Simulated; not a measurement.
# The interstitial F_i (void) in SiO2 (P3_121) at charge 0, part 2 of 2

One charge state (0) of a interstitial in SiO2 (P3_121), run in a cell of 72 host atoms with 1 F put in.

Plane-wave PAW DFT, r2SCAN; relaxation and single points of a defect supercell.

So far: The structure; Relaxing the atoms, r2SCAN.

### 3. Levels and charges at this geometry

Level of this step: plane-wave PAW DFT, r2SCAN; single point of a neutral defect supercell on the structure relaxed with r2SCAN; PAW set soft_1.

Defect states can disperse in a cell of this size, so the energy is taken again at a 2×2×2 shifted mesh, on the relaxed structure. This run also reports how far each state near the gap is spread, and the spin density at the nuclei.

The sampling is now a 2×2×2 shifted mesh.

Contents of q0_M1.point/input.yaml:

```yaml
crystal:
  checkpoint: "../q0_M1.relax.run"
  host: checkpoint
basis:
  ecutwfc: 500
  xc_grid: 2
hamiltonian:
  xc: r2scan
  pseudopotentials: { kind: paw, paw: { folder: soft_1 } }
kpoints:
  mp_grid: { grid: [2, 2, 2], shift: [0.5, 0.5, 0.5] }
magnetization:
  spin_polarized: true
  initial_magnetization: 1
  spin_locking: { lock_magnetization: hard }
scf:
  occupations: { method: fermi_dirac, width: 0.01 }
  max_iter: 60
output:
  forces: true
  eigenvalues: true
  charged_corrections:
    epsilon: [2.49, 2.49, 2.52]
    static_epsilon: [4.64, 4.64, 4.86]
    defect_position: [1.0, 0.173454, 0.083333]
  eigenstates: { localisation: true }
  populations: true
  efg: {}
  band_densities: [{ bands: [v1, v1] }, { bands: [c1, c1] }]
  write_density: true
  write_potential: true
  volumetric_format: npy
  elf: true
checkpoint:
  read: "../q0_M1.relax.run"
  write: "../q0_M1.point.run"
  compress: false
  write_wavefunctions: false
  write_every: 100000
```

Run with:

```
> dft run input.yaml --threads 4 --pin off --max-ram 7536MiB --backend cpu --events-out ev --progress --plain --runs-dir out
```

Numbers of over 12 decimals in the logs are rounded to 6 here.

What it wrote:

```text
[...]
crystal.checkpoint: the structure is that of <dir>, a `relax` run, at its step 11: its result, under r2scan at a charge of 0 e; 73 atoms read, 0 with a starting moment; crystal.structure_sha256 for this input is
[...]
Crystal: 73 atoms, lattice volume = 908.797 Å³
Basis set: ecut = 500 eV, 23025 PW (Γ), exchange–correlation on 144×144×160 points (8 copies of the dense FFT grid, shifted against one another)
Bands: 269, of which v1, the nominal top of the filled ones, is band 196 counted from 1 (195 counted from 0)
Symmetry: 1 space group operations
[...]
k-points: 4 of 8 (time reversal used)
[...]
Stability of the state it starts from, as read at its close in the collinear treatment: not read, because the mixer in use, unlike msr1, does not test its closes by its own steps (another_mixer); its run was given moments
Starting moments: Σ|m| = 1 μB on 73 of 73 sites; this step starts from the density that it was given
[...]
SCF iter   6: F=-43528.266902 eV  HF=-43528.266902 eV  |F-HF|=3.49e-9  |Δ(HF+E_count)|=   1.34e-8  Δρ=1.09e-6 (↑8.74e-7 ↓1.09e-6)  dr2=2.61e-8  dr2_τ=2.32e-10  dr2_m=3.38e-10  M=1.000 μB ∫|m|=1.124 μB  ethr=1.13e-11  ⟨swp⟩=7.1  Hψ=11168  notcnv=0
SCF 1 converged in 6 iterations: F = -43528.266902 eV  dr2 = 2.61e-8
[...]
this state was not tested for a lower state beside it, because the mixer in use, unlike msr1, does not test its closes by its own steps (another_mixer; see scf.mixing.algorithm and scf.lower_state_search)
SCF converged after 6 iterations
Magnetization: 1.0000 μB (196.0000 up, 195.0000 down)
Absolute magnetization: 1.1260 μB (∫|ρ↑−ρ↓|, with the PAW one-centre terms)
[...]
Per-site moments (μB) at R_I (Å): [(-0.000108555, 0.664365), (-4.263868657388909e-5, 0.663423), (7.273365833442851e-5, 0.663770), [... 70 left out ...]
Free energy (F): -43528.266902 eV
[...]
Internal energy: -43528.266902 eV  (E = F + TS)
E sigma→0 (E₀):  -43528.266902 eV
Fermi energy:    2.904101 (↑ 5.648271, ↓ 2.903378) eV
[...]
--- Forces (eV/Å), atoms counted from 1 ---
  atom   1  Si     0.00906167     0.00030746    -0.00233890
  atom   2  Si     0.00168214    -0.00113340     0.00287301
  [... 2 atoms left out ...]
  atom   5  O     -0.00826081    -0.00745393    -0.00049770
  atom   6  O     -0.00583884     0.00592167     0.00316927
  atom   7  O     -0.00765655     0.00799068    -0.00324851
  [... 5 atoms left out ...]
  atom  13  O      0.00186718    -0.00716967     0.00511123
  [... 25 atoms left out ...]
  atom  39  Si    -0.00397516     0.00152057    -0.00708058
  [... 4 atoms left out ...]
  atom  44  O      0.00761595     0.00510087    -0.01217210
  [... 9 atoms left out ...]
  atom  54  O     -0.00444420     0.00029950    -0.00472316
  [... 4 atoms left out ...]
  atom  59  O      0.00003489    -0.00403265     0.01694555
  [... 13 atoms left out ...]
  atom  73  F     -0.00095793    -0.00732686     0.00413679
  max |Σ_I F_I| component: 3.12e-4 eV/Å
--- PAW observables at the nuclei: V_zz in 10²¹ V/m², potentials from the cell's mean, atoms counted from 1 ---
  atom   1  Si V_zz =    +1.394814   η = 0.1419   by run symmetry: allowed
            electrostatic potential = -1354.027815 V   contact ρ = 12845.085970 e/Å³   contact ρ_s (e/Å³): all electrons -0.002968, valence -0.002929
  [... 6 lines on atoms farther from the defect left out ...]
  atom   5  O  V_zz =    +9.561305   η = 0.1807   by run symmetry: allowed
[...]
atom   6  O  V_zz =    +9.576338   η = 0.2850   by run symmetry: allowed
[...]
atom   7  O  V_zz =    +9.393020   η = 0.1061   by run symmetry: allowed
[...]
atom  13  O  V_zz =    +9.550973   η = 0.3234   by run symmetry: allowed
[...]
atom  39  Si V_zz =    +0.982068   η = 0.6954   by run symmetry: allowed
[...]
atom  44  O  V_zz =    +9.458259   η = 0.1886   by run symmetry: allowed
[...]
atom  54  O  V_zz =    -9.737829   η = 0.1687   by run symmetry: allowed
[...]
atom  59  O  V_zz =    +9.897707   η = 0.0970   by run symmetry: allowed
[...]
atom  73  F  V_zz =   +30.919330   η = 0.1284   by run symmetry: allowed
[...]
--- Band table (eV; the first three rows and the last of 8) ---
[...]
[... further k-points left out ...]
--- Löwdin populations: 73 sites ---
  site symbol       q [e]    m [muB]
     0     Si      2.1994    -0.0020
     1     Si      2.2001    -0.0015
  [... 2 atoms left out ...]
     4      O      6.7894    -0.0005
     5      O      6.7846     0.0010
     6      O      6.7812     0.0172
  [... 5 atoms left out ...]
    12      O      6.7829    -0.0025
  [... 25 atoms left out ...]
    38     Si      2.1986    -0.0029
  [... 4 atoms left out ...]
    43      O      6.7810     0.0209
  [... 9 atoms left out ...]
    53      O      6.6067     0.3742
  [... 4 atoms left out ...]
    58      O      6.7885     0.0035
  [... 13 atoms left out ...]
    72      F      7.2763     0.5905
  spilling = 0.013384 (of n_electrons = 391.000000)
--- Band densities, each state counted as filled ---
  window                                       electrons  max residual (eV)  cut levels
  bands: [v1, v1]                    1.000000 + 1.000000             4.8e-4           0
  bands: [c1, c1]                    1.000000 + 1.000000             1.1e-4           0
```

Elapsed: 4.6 min, on 4 threads of Arm Neoverse V1, shared host; peak memory 6.2 GiB; 18 min of CPU time.

Under r2SCAN at a 2×2×2 shifted mesh the largest force component on this structure is 0.02 eV/Å.

States next to the filling edge at the first k-point, on the run's own zero (eigenstates.tsv). The participation number counts the atoms that a state is spread over, of 73; bands count from 0.

| spin | band | energy (eV) | occupation | participation | largest share on | share |
| --- | --- | --- | --- | --- | --- | --- |
| down | 189 | 1.960 | 1.00 | 38.0 | O62 | 0.05 |
| down | 190 | 1.969 | 1.00 | 35.0 | O6 | 0.05 |
| down | 191 | 2.008 | 1.00 | 36.8 | O4 | 0.05 |
| down | 192 | 2.048 | 1.00 | 35.6 | O31 | 0.05 |
| down | 193 | 2.065 | 1.00 | 28.9 | O6 | 0.09 |
| down | 194 | 2.176 | 1.00 | 14.1 | O60 | 0.16 |
| down | 195 | 3.638 | 0.00 | 2.4 | F73 | 0.56 |
| down | 196 | 9.579 | 0.00 | 67.5 | O70 | 0.02 |
| down | 197 | 10.260 | 0.00 | 50.9 | O17 | 0.03 |
| down | 198 | 10.337 | 0.00 | 50.6 | O53 | 0.04 |
| down | 199 | 10.488 | 0.00 | 66.9 | O41 | 0.02 |
| up | 190 | 1.955 | 1.00 | 36.7 | O22 | 0.05 |
| up | 191 | 1.961 | 1.00 | 36.2 | O52 | 0.05 |
| up | 192 | 2.003 | 1.00 | 37.5 | O59 | 0.06 |
| up | 193 | 2.044 | 1.00 | 35.8 | O23 | 0.06 |
| up | 194 | 2.054 | 1.00 | 32.9 | O6 | 0.07 |
| up | 195 | 2.147 | 1.00 | 15.4 | O60 | 0.16 |
| up | 196 | 9.571 | 0.00 | 67.7 | O70 | 0.02 |
| up | 197 | 10.252 | 0.00 | 52.2 | O17 | 0.03 |
| up | 198 | 10.324 | 0.00 | 51.7 | O53 | 0.04 |
| up | 199 | 10.478 | 0.00 | 66.6 | O4 | 0.02 |
| up | 200 | 10.997 | 0.00 | 56.9 | O32 | 0.03 |

Under r2SCAN at the first k-point of a 2×2×2 shifted mesh, the highest filled state is spin down, spread over 14 of 73 atoms, and the lowest empty one, 1.46 eV above it, is spin down, spread over 2 of 73 atoms.

Valence electrons by atom (Löwdin), nearest atoms first, with the excess over far atoms of the same element, which can also hold differences between inequivalent host sites (the log counts sites from 0):

| atom | distance from the centre (Å) | electrons | excess |
| --- | --- | --- | --- |
| F73 | 0.37 | 7.276 | - |
| O7 | 2.29 | 6.781 | -0.010 |
| O44 | 2.35 | 6.781 | -0.010 |
| O54 | 2.38 | 6.607 | -0.185 |
| O59 | 2.46 | 6.789 | -0.003 |
| Si39 | 2.47 | 2.199 | 0.000 |
| Si1 | 2.48 | 2.199 | 0.000 |
| O6 | 2.50 | 6.785 | -0.007 |

The largest moments in the atoms' spheres: F73 0.56, O54 0.30, O44 0.02, O7 0.02, O49 0.01, O15 0.01 μB.

Contact couplings A = (2/3) μ0 ge μB gN μN ρs / (2S h), for each element's most abundant magnetic isotope:

| atom | isotope | distance from the centre (Å) | contact spin density (e/Å³) | A (MHz) |
| --- | --- | --- | --- | --- |
| F73 | 19F | 0.37 | 0.790 | 492.2 |
| O54 | 17O | 2.38 | 0.885 | -79.5 |
| Si37 | 29Si | 3.04 | -0.100 | 13.2 |
| Si11 | 29Si | 2.84 | -0.0873 | 11.5 |
| O7 | 17O | 2.29 | 0.0890 | -8.0 |
| O15 | 17O | 4.29 | 0.0446 | -4.0 |
| O49 | 17O | 4.34 | 0.0420 | -3.8 |
| O13 | 17O | 2.59 | -0.0200 | 1.8 |
| O44 | 17O | 2.35 | 0.0183 | -1.6 |
| O43 | 17O | 2.78 | -0.0174 | 1.6 |

Spin density in the ac plane at fractional y = 0.173, through the centre, with atoms of O and F within 0.45 Å of it.

Ten even steps from '_' (-0.06 × 1e-1 e/Å³) to '@' (8.43 × 1e-1 e/Å³), each cell a mean:
```
________________________________________________________
________________________________________________________
________________________________________________________
________________________________________________________
________________________________________________________
________________________________________________________
________________________________________________________
________________________________________________________
________________________________________________________
________________________________________________________
________________________________________________________
________________________________________________________
________________________________________________________
________________________________________________________
________________________________________________________
________________________________________________________
________________________________________________________
________________________________________________________
________________________________________________________
________________________________________________________
..______________________________________________________
@@..__________________________________________________%%
**..________________________________________________--@@
____________________________________________________::--
```
Columns run along a (9.8 Å), rows up along c (10.8 Å). Atoms in or near the plane, at fractional coordinates: O at (0.13, 0.39), O at (0.21, 0.10), O at (0.15, 0.88), O at (0.21, 0.61), O at (0.63, 0.40), O at (0.70, 0.10), O at (0.64, 0.89), O at (0.71, 0.62), F at (0.99, 0.06).

Valence density in the ac plane at fractional y = 0.173, through the centre, with atoms of O and F within 0.45 Å of it. It is the smooth field of the valence electrons, not physical close to the nuclei.

Ten steps, logarithmic in the rise over the least value, from '0' (0 e/Å³) to '9' (10 e/Å³), each cell a mean:
```
2222332222221001233322211222
1245542112222123566421122211
2467753111222234687521112222
2456642101233234566310012332
2233321002344422332100013443
2111100002344321100000013443
1000011111233210000111112222
0000234421111000012454311110
0001467642100000014677421000
0002478752100000014677421000
0001356532000000013555321000
0012233321110000122333221100
1234432222221112454322223211
2467742122332224787531223322
3578852111222235788521112222
3466631001233234565310012332
2233210001344322222100023443
2100000001344321000000023443
1000001111222210000001112332
1000133321111000001232211111
3111357642100000013565311234
7422478752100000024787422478
8521356642100000014665422589
6421234321110000012343211357
```
Columns run along a (9.8 Å), rows up along c (10.8 Å). Atoms in or near the plane, at fractional coordinates: O at (0.13, 0.39), O at (0.21, 0.10), O at (0.15, 0.88), O at (0.21, 0.61), O at (0.63, 0.40), O at (0.70, 0.10), O at (0.64, 0.89), O at (0.71, 0.62), F at (0.99, 0.06).

ELF in the ac plane at fractional y = 0.173, through the centre, with atoms of O and F within 0.45 Å of it. It is the smooth field of the valence electrons, not physical close to the nuclei.

Ten even steps from '_' (0.00) to '@' (0.84), each cell a mean:
```
::..::==++--::..::--++++--....--****++--::....::::..::--
..==##@@@@%%==..::==++++--..--##@@@@@@##--..::====--..__
--%%@@@@@@@@++..__..::::::..==@@@@@@@@@@++..__::::::....
::**@@@@@@@@++____..--====::::##@@@@@@%%==______::--==::
::::++##%%**::____--##@@%%**::::++####==..____::++%%%%**
--........________==##%%%%##--........________::++##%%**
..________::--::__..==++++--..______..--==--....::====--
______::**%%@@%%++........________::##@@@@%%**::________
____..++@@@@@@@@%%==..__________..++@@@@@@@@%%++..______
____..++%%@@%%@@%%++..__________..==%%@@%%@@%%++..______
______::**@@@@@@**::______________..++%%@@@@**..________
__..::::::==++++::..::::..____..----::--==--::::----::__
..++##%%##==::..--++**++--__::**%%%%%%++::..--**##**==..
==%%@@%%@@%%==..--++****==..++%%@@%%@@%%==..--******==..
++@@@@##%%@@++__..::----::..++@@%%**%%@@++__..::----::..
::##@@@@@@%%==____..::----..::##@@@@@@%%--____..::==--::
::--++####==..____::++%%##++..::++****==..__..--**%%%%**
--..__..__________--**%%##++::..____________..++##%%@@##
..________..::..__..--====::..________..::..__::++**++==
______..++##%%##==..__....________..++####**--......____
++::__::%%@@@@@@%%++..__________..++%%@@@@@@##::__::==**
%%**..::%%@@%%@@@@++..__________..**@@@@%%@@%%::..##@@%%
@@%%--..**@@@@@@##--______________--##@@@@@@##....##@@%%
@@**..__::++##**--....::..________..::++##**--____==##@@
```
Columns run along a (9.8 Å), rows up along c (10.8 Å). Atoms in or near the plane, at fractional coordinates: O at (0.13, 0.39), O at (0.21, 0.10), O at (0.15, 0.88), O at (0.21, 0.61), O at (0.63, 0.40), O at (0.70, 0.10), O at (0.64, 0.89), O at (0.71, 0.62), F at (0.99, 0.06).

### 4. What came out

| Quantity | Value |
| --- | --- |
| charge | 0 |
| total moment | 1.00 μB, locked in the input |
| energy gained in the first finished relaxation of this state as set up | 3.43 eV, from the start as set up |
| largest displacement from the places given at the start | 0.37 Å |
| neighbours of F73 | O 2.01, O 2.50, Si 2.50, O 2.52, O 2.55, O 2.56, Si 2.56, Si 2.57, O 2.58, O 2.60 Å |
| highest filled state at the first k-point | spin down, spread over 14 of 73 atoms |
| lowest empty state at the first k-point | 1.46 eV above it, spin down, spread over 2 of 73 atoms |
| largest moment in an atom's sphere | 0.56 μB on F73 |
| largest contact hyperfine coupling | 492 MHz (19F, F73) |

**Reading.** At charge 0 the cell relaxes by 3.43 eV from its start (a figure that depends in part on that start) in its first finished relaxation; after the last one (r2SCAN) atoms stand up to 0.37 Å from the places given at the start; at the first k-point the highest filled state is spread over 14 of 73 atoms and the lowest empty one lies 1.46 eV above it. The energy fell by 3.425 eV from the randomly displaced start; against the sites as typed, F73 ends farthest off, by 0.37 Å, once the mean shift is taken out. Keep in mind: r2SCAN makes the gap too small and tends to spread out bound carriers.

[Logs are printed without paths, hosts, clocks, repeated set-up lines and the standing remarks that a program may print on its own settings, such as how far it seeks lower states.]

[Hosts, paths, dates, database ids (printed as entryN), source tags and the programs' standing remarks are cut or masked in the printed files.]

[A defect's name tells the site on which it was built; relaxed atoms can leave that site.]

[For some hosts the program warned that the k-mesh of the response run may be too coarse for force constants and the static dielectric constant; such warnings are not shown here.]
